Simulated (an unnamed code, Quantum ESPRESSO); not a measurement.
# LiCl (P6_3mc): faulty phonon inputs, part 2 of 2

What do faulty inputs do to a phonon run on LiCl (P6_3mc)?

Quantum ESPRESSO 7.5; DFT LDA, scalar-relativistic, plane waves, GBRV ultrasoft pseudopotentials.

So far. Step 3 (Linear response at Γ): The acoustic modes at Γ come out as far as 14.1 cm⁻¹ from zero, where they should vanish, a sizeable error of basis and grid; the Born charges miss their sum rule by 0.015 e, which is good.

### 4. Linear response at Γ: mixing far too strong

It starts from a fresh copy of the ground state of step 2.

File ph.in:

```
phonons
&INPUTPH
  prefix       = 'x'
  outdir       = './tmp'
  fildyn       = 'b.dyn'
  tr2_ph       = 1.0d-18
  epsil        = .true.
  alpha_mix(1) = 1.0
  nmix_ph      = 1
  niter_ph     = 50
/
0.000000000 0.000000000 0.000000000
```

Started as:

```console
$ OMP_NUM_THREADS=1 mpirun -n 4 ph.x -nk 4 -in ph.in > ph.out
```

The program printed:

```text
[banners, grids, parts of the stress and lines that vanish by symmetry left out]
[banner, memory and clock lines left out]
Program PHONON v.7.5

[...]
Exchange-correlation= PZ
                           (   1   1   0   0   0   0   0)
[...]
kinetic-energy cut-off    =      45.0000  Ry
     charge density cut-off    =     270.0000  Ry
     convergence threshold     =      1.0E-18
[...]
Exchange-correlation= PZ
                           (   1   1   0   0   0   0   0)
[...]
q = (   0.0000000   0.0000000   0.0000000 )
     13 Sym.Ops. (with q -> -q+G )
     G cutoff =  352.7050  (  38141 G-vectors)     FFT grid: ( 40, 40, 60)
     G cutoff =  235.1367  (  20845 G-vectors)  smooth grid: ( 32, 32, 50)
     number of k points=    21
[...]
Mode symmetry, C_6v (6mm)  point group:
[...]
Dielectric constant
[...]
End of electric fields calculation
          Dielectric constant in cartesian axis
          (       2.622353195      -0.000000001       0.000000000 )
          (      -0.000000001       2.622353194      -0.000000000 )
          (       0.000000000      -0.000000000       2.661822067 )
          Effective charges (d Force / dE) in cartesian axis without acoustic sum rule applied (asr)
           atom    1  Li    Mean Z*:        0.98843
      Ex  (        0.98077        0.00000        0.00000 )
      Ey  (        0.00000        0.98077        0.00000 )
      Ez  (       -0.00000        0.00000        1.00376 )
           atom    2  Li    Mean Z*:        0.98843
      Ex  (        0.98077        0.00000       -0.00000 )
      Ey  (        0.00000        0.98077       -0.00000 )
      Ez  (        0.00000       -0.00000        1.00376 )
           atom    3  Cl    Mean Z*:       -0.99571
      Ex  (       -0.98819        0.00000        0.00000 )
      Ey  (        0.00000       -0.98819       -0.00000 )
      Ez  (        0.00000        0.00000       -1.01075 )
           atom    4  Cl    Mean Z*:       -0.99571
      Ex  (       -0.98819        0.00000       -0.00000 )
      Ey  (        0.00000       -0.98819       -0.00000 )
      Ez  (       -0.00000        0.00000       -1.01075 )
          Effective charges Sum: Mean:       -0.01457
[...]
Effective charges (d Force / dE) in cartesian axis with asr applied:
           atom    1  Li    Mean Z*:        0.99207
[...]
atom    2  Li    Mean Z*:        0.99207
[...]
atom    3  Cl    Mean Z*:       -0.99207
[...]
atom    4  Cl    Mean Z*:       -0.99207
[...]
Representation #   1 mode #   1
[...]
End of self-consistent calculation
     Convergence has been achieved
     Representation #   2 mode #   2
[...]
End of self-consistent calculation
     Convergence has been achieved
     Representation #   3 mode #   3
[...]
End of self-consistent calculation

     No convergence has been achieved
```

The run stopped without converging: “No convergence has been achieved”.

The fault: mixing far too strong.

Full mixing can make the response oscillate; 0.3 to 0.7 is the usual range.

### 5. Linear response at Γ: a threshold far too loose

It starts from a fresh copy of the ground state of step 2.

File ph.in:

```
phonons
&INPUTPH
  prefix = 'x'
  outdir = './tmp'
  fildyn = 'b.dyn'
  tr2_ph = 1.0d-04
  epsil  = .true.
/
0.000000000 0.000000000 0.000000000
```

The program printed:

```text
[banners, grids, parts of the stress and lines that vanish by symmetry left out]
[banner, memory and clock lines left out]
Program PHONON v.7.5

[...]
Exchange-correlation= PZ
                           (   1   1   0   0   0   0   0)
[...]
kinetic-energy cut-off    =      45.0000  Ry
     charge density cut-off    =     270.0000  Ry
     convergence threshold     =      1.0E-04
[...]
Exchange-correlation= PZ
                           (   1   1   0   0   0   0   0)
[...]
q = (   0.0000000   0.0000000   0.0000000 )
     13 Sym.Ops. (with q -> -q+G )
     G cutoff =  352.7050  (  38141 G-vectors)     FFT grid: ( 40, 40, 60)
     G cutoff =  235.1367  (  20845 G-vectors)  smooth grid: ( 32, 32, 50)
     number of k points=    21
[...]
Mode symmetry, C_6v (6mm)  point group:
[...]
Dielectric constant
[...]
End of electric fields calculation
          Dielectric constant in cartesian axis
[...]
freq (    2) =    -127.131488 [THz] =   -4240.649971 [cm-1]
     freq (    3) =    -127.131488 [THz] =   -4240.649967 [cm-1]
     freq (    4) =    -125.669485 [THz] =   -4191.882809 [cm-1]
     freq (    5) =    -125.669485 [THz] =   -4191.882805 [cm-1]
     freq (    6) =    -125.554376 [THz] =   -4188.043177 [cm-1]
     freq (    7) =     -81.374934 [THz] =   -2714.375617 [cm-1]
     freq (    8) =     -55.657295 [THz] =   -1856.527516 [cm-1]
     freq (    9) =     -55.657295 [THz] =   -1856.527514 [cm-1]
     freq (   10) =     -54.582913 [THz] =   -1820.689994 [cm-1]
     freq (   11) =     -54.582913 [THz] =   -1820.689992 [cm-1]
     freq (   12) =     -53.897571 [THz] =   -1797.829462 [cm-1]
[...]
Mode symmetry, C_6v (6mm)  point group:
     freq (   1-   1) =      -4795.4  [cm-1]   --> B_1
     freq (   2-   3) =      -4240.6  [cm-1]   --> E_2             R
     freq (   4-   5) =      -4191.9  [cm-1]   --> E_1             I+R
     freq (   6-   6) =      -4188.0  [cm-1]   --> A_1             I+R
     freq (   7-   7) =      -2714.4  [cm-1]   --> B_1
     freq (   8-   9) =      -1856.5  [cm-1]   --> E_2             R
     freq (  10-  11) =      -1820.7  [cm-1]   --> E_1             I+R
     freq (  12-  12) =      -1797.8  [cm-1]   --> A_1             I+R
```

The program raised no error, yet the settings are not those of a careful run.

The fault: a threshold far too loose; the modes run from -4795 to -1798 cm⁻¹, where the sound run has -14 to 391 cm⁻¹.

The self-consistent response stops after a few iterations; the threshold belongs many orders lower.

### 6. What came out

| Item | Value |
| --- | --- |
| Mixing far too strong (ph.x) | not converged: No convergence has been achieved |
| A threshold far too loose (ph.x) | ran to the end; the modes run from -4795 to -1798 cm⁻¹, where the sound run has -14 to 391 cm⁻¹ |

**Reading.** With mixing far too strong the run ends without a converged result. It runs on without an error for a threshold far too loose; there the results, not the exit status, have to be read.

[Host names and launcher messages were left out of these logs when they were recorded.]

[Logs are printed without paths, hosts, clocks, repeated set-up lines and the standing remarks that a program may print on its own settings, such as how far it seeks lower states.]

[Hosts, paths, dates, database ids (printed as entryN), source tags and the programs' standing remarks are cut or masked in the printed files.]
